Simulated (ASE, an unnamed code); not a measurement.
# Molecular dynamics of CuH12C6N2O8 (P-1) (116 atoms), part 2 of 4

How do the atoms of CuH12C6N2O8 (P-1) (116 atoms) move, and what local order do they keep?

unnamed code; Kohn-Sham DFT, PBEsol, PAW (set soft_2), plane waves.

The cell: 4 Cu, 48 H, 24 C, 8 N and 32 O. The functional has no dispersion term. The main run has no spin polarisation.

So far. Step 2 (Single point at the start): The r.m.s. force component of 0.50 eV/Å sets the starting point.

## (3) Dynamics started at 400 K

A Nosé–Hoover thermostat steers the temperature while disturbing the dynamics little. The time step is 0.5 fs, short enough for the stretching of bonds to hydrogen.

Input file input.yaml:

```yaml
crystal:
  lattice:
    - [9.6408, 0.0, 0.0]
    - [3.40124, 12.63978, 0.0]
    - [0.2181, 0.3484, 8.6995]
  atoms:
    [... the 116 atom lines of step 2 ...]
kpoints:
  mp_grid: { grid: [1, 1, 1] }
hamiltonian:
  xc: pbesol
scf:
  occupations: { method: fermi_dirac, width: 0.025 }
output:
  forces: true
md:
  timestep: 0.5
  n_steps: 114
  ensemble: nvt_nose_hoover
  temperature: 400
  initial_velocities: maxwell_boltzmann
  seed: 7403
```

The run is started by

```console
> dft run input.yaml --threads 4 --pin off --max-ram 15872MiB --backend cpu --events-out ev --progress --plain --runs-dir out
```

Numbers of over 12 decimals in the logs are rounded to 6 here.

Log:

```text
Warning: md: disabling space-group detection — thermal motion breaks the input geometry's symmetry, so no spatial operation reduces the k-mesh or symmetrises the density; time reversal is kept, so that k and −k are solved as one point where they differ and the mesh holds both, and exact exchange and, on two spinor components, a DFT+U term hold to it where the run has them: [...]
[...]
Crystal: 116 atoms, lattice volume = 1060.100 Å³
Basis set: ecut = 420 eV, 20695 PW (Γ), exchange–correlation on 144×180×120 points (8 copies of the dense FFT grid, shifted against one another)
Bands: 342, of which v1, the nominal top of the filled ones, is band 226 counted from 1 (225 counted from 0)
Symmetry: 1 space group operations
k-points: 1
[...]
SCF iter   1: F=—  HF=-53986.560390 eV  |F-HF|=—  |Δ(HF+E_count)|=         —  Δρ=1.27e-2  dr2=1.50e0  ethr=1.77e-3  ⟨swp⟩=6.0  Hψ=1479  notcnv=0  defer=15
[...]
SCF iter  19: F=-53986.186077 eV  HF=-53986.186077 eV  |F-HF|=2.23e-8  |Δ(HF+E_count)|=   1.88e-8  Δρ=1.68e-6  dr2=2.80e-8  ethr=2.21e-11  ⟨swp⟩=4.0  Hψ=949  notcnv=0
SCF 1 converged in 19 iterations: F = -53986.186077 eV  dr2 = 2.80e-8
[...]
md step     0: t =     0.00 fs  T =   400.0 K  F+E_penalty+E_count = -53986.18607696 eV  E_kin = 5.945960 eV  conserved = -53980.24011701 eV  (19 SCF iters)
[... from here on, the SCF cycles and remarks between the steps are left out ...]
md step     1: t =     0.50 fs  T =   395.4 K  F+E_penalty+E_count = -53986.11702969 eV  E_kin = 5.877242 eV  conserved = -53980.23978788 eV  (20 SCF iters)
md step     2: t =     1.00 fs  T =   381.6 K  F+E_penalty+E_count = -53985.90861674 eV  E_kin = 5.671869 eV  conserved = -53980.23675264 eV  (20 SCF iters)
md step     3: t =     1.50 fs  T =   361.4 K  F+E_penalty+E_count = -53985.60529394 eV  E_kin = 5.372906 eV  conserved = -53980.23241008 eV  (19 SCF iters)
md step     4: t =     2.00 fs  T =   339.3 K  F+E_penalty+E_count = -53985.27182663 eV  E_kin = 5.043344 eV  conserved = -53980.22854723 eV  (19 SCF iters)
md step     5: t =     2.50 fs  T =   318.9 K  F+E_penalty+E_count = -53984.96642638 eV  E_kin = 4.740201 eV  conserved = -53980.22636513 eV  (8 SCF iters)
md step     6: t =     3.00 fs  T =   302.5 K  F+E_penalty+E_count = -53984.72238752 eV  E_kin = 4.496693 eV  conserved = -53980.22595300 eV  (10 SCF iters)
md step     7: t =     3.50 fs  T =   290.6 K  F+E_penalty+E_count = -53984.54610909 eV  E_kin = 4.319994 eV  conserved = -53980.22653984 eV  (7 SCF iters)
md step     8: t =     4.00 fs  T =   282.6 K  F+E_penalty+E_count = -53984.42806687 eV  E_kin = 4.201478 eV  conserved = -53980.22723242 eV  (10 SCF iters)
md step     9: t =     4.50 fs  T =   277.8 K  F+E_penalty+E_count = -53984.35616459 eV  E_kin = 4.129492 eV  conserved = -53980.22759182 eV  (8 SCF iters)
md step    10: t =     5.00 fs  T =   275.6 K  F+E_penalty+E_count = -53984.32288010 eV  E_kin = 4.096430 eV  conserved = -53980.22770322 eV  (20 SCF iters)
md step    11: t =     5.50 fs  T =   275.7 K  F+E_penalty+E_count = -53984.32472535 eV  E_kin = 4.098487 eV  conserved = -53980.22788836 eV  (14 SCF iters)
md step    12: t =     6.00 fs  T =   277.9 K  F+E_penalty+E_count = -53984.35793394 eV  E_kin = 4.131670 eV  conserved = -53980.22837615 eV  (7 SCF iters)
md step    13: t =     6.50 fs  T =   281.8 K  F+E_penalty+E_count = -53984.41522062 eV  E_kin = 4.188739 eV  conserved = -53980.22912531 eV  (8 SCF iters)
md step    14: t =     7.00 fs  T =   286.6 K  F+E_penalty+E_count = -53984.48632796 eV  E_kin = 4.259724 eV  conserved = -53980.22984999 eV  (7 SCF iters)
md step    15: t =     7.50 fs  T =   291.7 K  F+E_penalty+E_count = -53984.56202186 eV  E_kin = 4.335718 eV  conserved = -53980.23022290 eV  (13 SCF iters)
md step    16: t =     8.00 fs  T =   296.9 K  F+E_penalty+E_count = -53984.63853636 eV  E_kin = 4.413048 eV  conserved = -53980.23015221 eV  (6 SCF iters)
md step    17: t =     8.50 fs  T =   302.3 K  F+E_penalty+E_count = -53984.71846680 eV  E_kin = 4.494014 eV  conserved = -53980.22993333 eV  (6 SCF iters)
md step    18: t =     9.00 fs  T =   308.3 K  F+E_penalty+E_count = -53984.80605836 eV  E_kin = 4.582336 eV  conserved = -53980.23008976 eV  (9 SCF iters)
md step    19: t =     9.50 fs  T =   314.5 K  F+E_penalty+E_count = -53984.89938125 eV  E_kin = 4.675739 eV  conserved = -53980.23096855 eV  (7 SCF iters)
md step    20: t =    10.00 fs  T =   320.3 K  F+E_penalty+E_count = -53984.98527448 eV  E_kin = 4.761187 eV  conserved = -53980.23244220 eV  (19 SCF iters)
md step    21: t =    10.50 fs  T =   324.0 K  F+E_penalty+E_count = -53985.04130198 eV  E_kin = 4.816778 eV  conserved = -53980.23397001 eV  (11 SCF iters)
md step    22: t =    11.00 fs  T =   324.2 K  F+E_penalty+E_count = -53985.04400238 eV  E_kin = 4.819735 eV  conserved = -53980.23485898 eV  (10 SCF iters)
md step    23: t =    11.50 fs  T =   320.0 K  F+E_penalty+E_count = -53984.97949626 eV  E_kin = 4.756708 eV  conserved = -53980.23456384 eV  (10 SCF iters)
[...]
md step   107: t =    53.50 fs  T =   266.9 K  F+E_penalty+E_count = -53983.86854188 eV  E_kin = 3.967576 eV  conserved = -53980.22802857 eV  (9 SCF iters)
md step   108: t =    54.00 fs  T =   273.6 K  F+E_penalty+E_count = -53983.96307527 eV  E_kin = 4.067186 eV  conserved = -53980.22948939 eV  (7 SCF iters)
md step   109: t =    54.50 fs  T =   280.6 K  F+E_penalty+E_count = -53984.06225227 eV  E_kin = 4.171233 eV  conserved = -53980.23134639 eV  (8 SCF iters)
md step   110: t =    55.00 fs  T =   286.0 K  F+E_penalty+E_count = -53984.13715052 eV  E_kin = 4.251551 eV  conserved = -53980.23282435 eV  (20 SCF iters)
md step   111: t =    55.50 fs  T =   288.3 K  F+E_penalty+E_count = -53984.16488318 eV  E_kin = 4.286057 eV  conserved = -53980.23305872 eV  (11 SCF iters)
md step   112: t =    56.00 fs  T =   287.3 K  F+E_penalty+E_count = -53984.14147493 eV  E_kin = 4.271072 eV  conserved = -53980.23167155 eV  (9 SCF iters)
md step   113: t =    56.50 fs  T =   284.3 K  F+E_penalty+E_count = -53984.08725585 eV  E_kin = 4.226363 eV  conserved = -53980.22916036 eV  (9 SCF iters)
md step   114: t =    57.00 fs  T =   281.7 K  F+E_penalty+E_count = -53984.03922835 eV  E_kin = 4.187715 eV  conserved = -53980.22672250 eV  (23 SCF iters)
SCF converged after 23 iterations
Free energy (F): -53984.039228 eV
[...]
Internal energy: -53983.945254 eV  (E = F + TS)
E sigma→0 (E₀):  -53983.992241 eV
Entropy (-TS):   -0.093974 eV (-0.810 meV/atom)
Fermi energy:    2.440173 eV
[...]
--- Forces (eV/Å), atoms counted from 1 ---
  atom   1  Cu     0.46211667    -0.04803785    -0.31540571
  atom   2  H     -0.22345964    -0.36074722    -0.22084642
  atom   3  H     -0.42151529    -0.07497366    -0.64665404
  atom   4  H     -2.94382077     0.04131534     0.76460122
  atom   5  H     -0.08291405    -0.04930350     0.29156432
  atom   6  H     -0.33189430     0.80938459     0.25399064
  atom   7  H      0.15357858     0.27230524    -0.00620430
  atom   8  H      0.07897230     0.09238964    -0.60578119
  atom   9  H     -1.05648255     0.47458014    -0.50736153
  atom  10  H     -0.47349573     0.37166745    -0.34475293
  atom  11  H      0.02386187    -0.08417236     0.51587406
  atom  12  H     -0.86160184    -0.58797679     0.48973458
  atom  13  H     -0.30491168    -0.69094632     0.39484028
  atom  14  C      2.06312756     1.56065386     1.05926119
[...]
atom 115  O     -0.76856611    -0.38213672     0.50490935
  atom 116  O      0.76701092     0.21885578    -0.37702022
  max |Σ_I F_I| component: 5.06e-5 eV/Å
--- MD trajectory: 114 steps, t = 0.0 → 57.0 fs ---
  final state: T = 281.7 K   F+E_penalty+E_count = -53984.03922835 eV   E_kin = 4.187715 eV
  conserved energy: peak-to-peak 1.528e-2 eV (1.317e-4 eV/atom) over 57.0 fs
```

The job ended after 12 min (4 threads of Intel Xeon Platinum 8375C at 2.90GHz (Ice Lake), shared host; peak memory 1.6 GiB; 43 min of CPU time).

The program notes that it switched symmetry off.

The trajectory, sampled:

```csv
time (fs),T (K),potential (meV/atom),conserved (meV/atom)
0.0,400,0.0,0.00
4.0,283,15.2,0.11
7.5,292,14.0,0.09
11.5,320,10.4,0.05
15.0,253,19.1,0.09
19.0,214,24.2,0.12
23.0,259,18.5,0.06
26.5,257,19.0,0.07
30.5,269,17.7,0.11
34.0,292,15.0,0.08
38.0,282,16.7,0.08
42.0,244,21.8,0.10
45.5,216,25.8,0.10
49.5,259,20.5,0.07
53.0,262,20.6,0.11
57.0,282,18.5,0.12
```

Mean square displacement from the first frame to the last: Cu 0.011 Å², H 0.21 Å², C 0.031 Å², N 0.019 Å², O 0.044 Å².

Table of mean square displacement by time lag:

| time lag (fs) | C (Å²) | Cu (Å²) | H (Å²) | N (Å²) | O (Å²) |
| --- | --- | --- | --- | --- | --- |
| 0.5 | 1.3e-5 | 2.2e-6 | 1.8e-4 | 1.2e-5 | 1.1e-5 |
| 2.5 | 3.1e-4 | 5.3e-5 | 0.00415 | 2.9e-4 | 2.6e-4 |
| 4.0 | 7.7e-4 | 1.3e-4 | 0.00970 | 7.1e-4 | 6.6e-4 |
| 6.0 | 0.00161 | 2.8e-4 | 0.0186 | 0.00152 | 0.00144 |
| 8.5 | 0.00287 | 5.5e-4 | 0.0302 | 0.00280 | 0.00275 |
| 11.0 | 0.00419 | 8.8e-4 | 0.0420 | 0.00423 | 0.00435 |
| 12.0 | 0.00470 | 0.00103 | 0.0468 | 0.00481 | 0.00507 |
| 14.5 | 0.00596 | 0.00144 | 0.0585 | 0.00623 | 0.00700 |
| 16.5 | 0.00696 | 0.00181 | 0.0659 | 0.00730 | 0.00870 |
| 18.0 | 0.00772 | 0.00209 | 0.0699 | 0.00804 | 0.0100 |
| 20.0 | 0.00880 | 0.00250 | 0.0736 | 0.00896 | 0.0119 |
| 22.5 | 0.0103 | 0.00304 | 0.0777 | 0.0100 | 0.0144 |
| 25.0 | 0.0119 | 0.00363 | 0.0828 | 0.0111 | 0.0170 |
| 26.0 | 0.0126 | 0.00388 | 0.0850 | 0.0115 | 0.0181 |
| 28.5 | 0.0144 | 0.00455 | 0.0898 | 0.0126 | 0.0208 |

The drift taken off is the plain mean over atoms, not the centre of mass, so with hydrogen in the cell the heavy atoms' values at short lags are too large.

Over the second half of 57 fs the temperature averages 263 K with swings of 23 K r.m.s. The conserved energy stays within 0.13 meV/atom, peak to peak. From first frame to last H has the largest mean square displacement, 0.21 Å² at the end; the farthest move is 1.18 Å. The mean temperature of 263 K lies well off the 400 K of the input, so the thermostat hasn't yet brought the run to equilibrium. The run spans 0.06 ps, too short for its means to be equilibrium values.

## (4) Distances and neighbours late in the run

The g(r) is a mean over the second half.

Density 1.90 g/cm³, 9.139 Å³ an atom.

Mean of 16 frames. Pair distribution functions g(r), in bins of 0.2 Å:

| r (Å) | total | H-H | H-O | H-C | H-N | H-Cu | O-O |
| --- | --- | --- | --- | --- | --- | --- | --- |
| 0.90 | 0.55 | 0.00 | 2.40 | 0.00 | 0.00 | 0.00 | 0.00 |
| 1.10 | 2.16 | 0.00 | 3.93 | 7.26 | 0.00 | 0.00 | 0.00 |
| 1.30 | 1.25 | 0.00 | 0.34 | 0.00 | 0.00 | 0.00 | 0.00 |
| 1.50 | 0.69 | 0.15 | 0.90 | 0.00 | 0.00 | 0.00 | 0.00 |
| 1.70 | 0.67 | 2.79 | 0.84 | 0.00 | 0.00 | 0.00 | 0.00 |
| 1.90 | 0.61 | 1.70 | 0.37 | 0.01 | 1.70 | 0.00 | 0.00 |
| 2.10 | 0.65 | 0.78 | 0.12 | 1.82 | 0.57 | 0.00 | 0.14 |
| 2.30 | 0.55 | 0.35 | 0.33 | 0.17 | 0.00 | 0.00 | 1.18 |
| 2.50 | 0.73 | 0.24 | 0.64 | 0.42 | 0.58 | 0.06 | 1.48 |
| 2.70 | 0.82 | 0.62 | 0.77 | 0.99 | 1.46 | 1.34 | 1.21 |
| 2.90 | 0.87 | 0.92 | 1.18 | 0.66 | 1.06 | 2.71 | 0.38 |
| 3.10 | 1.04 | 1.12 | 1.08 | 0.95 | 1.69 | 2.96 | 0.97 |
| 3.30 | 1.11 | 1.16 | 1.31 | 0.81 | 1.92 | 1.90 | 1.54 |
| 3.50 | 1.31 | 1.16 | 1.42 | 1.50 | 0.69 | 0.43 | 1.15 |
| 3.70 | 1.24 | 0.85 | 1.28 | 1.69 | 0.97 | 0.03 | 1.12 |
| 3.90 | 1.17 | 0.82 | 1.12 | 1.57 | 1.27 | 0.08 | 2.10 |
| 4.10 | 1.06 | 0.77 | 0.94 | 1.81 | 1.69 | 0.34 | 1.06 |
| 4.30 | 0.98 | 0.88 | 0.90 | 1.56 | 1.14 | 0.66 | 0.31 |
| 4.50 | 0.89 | 0.91 | 1.01 | 0.96 | 0.67 | 0.87 | 0.84 |
| 4.70 | 1.17 | 1.42 | 0.91 | 0.92 | 0.84 | 2.47 | 1.45 |
| 4.90 | 1.02 | 1.21 | 0.76 | 0.89 | 1.03 | 1.72 | 1.07 |
| 5.10 | 0.95 | 0.90 | 0.96 | 0.96 | 1.04 | 0.88 | 0.75 |
| 5.30 | 0.85 | 1.02 | 0.87 | 0.79 | 0.79 | 0.45 | 0.83 |
| 5.50 | 0.98 | 1.10 | 0.97 | 0.81 | 0.60 | 0.94 | 0.96 |
| 5.70 | 0.88 | 1.01 | 1.00 | 0.76 | 0.79 | 1.19 | 0.53 |
| 5.90 | 0.81 | 0.83 | 0.94 | 0.69 | 1.38 | 0.90 | 0.71 |
| 6.10 | 0.85 | 0.90 | 1.04 | 0.70 | 1.19 | 0.58 | 0.85 |
| 6.30 | 1.06 | 1.05 | 1.18 | 0.79 | 0.94 | 0.88 | 1.33 |

[end of part 2 of 4]

[Logs are printed without paths, hosts, clocks, repeated set-up lines and the standing remarks that a program may print on its own settings, such as how far it seeks lower states.]

[Hosts, paths, dates, database ids (printed as entryN), source tags and the programs' standing remarks are cut or masked in the printed files.]
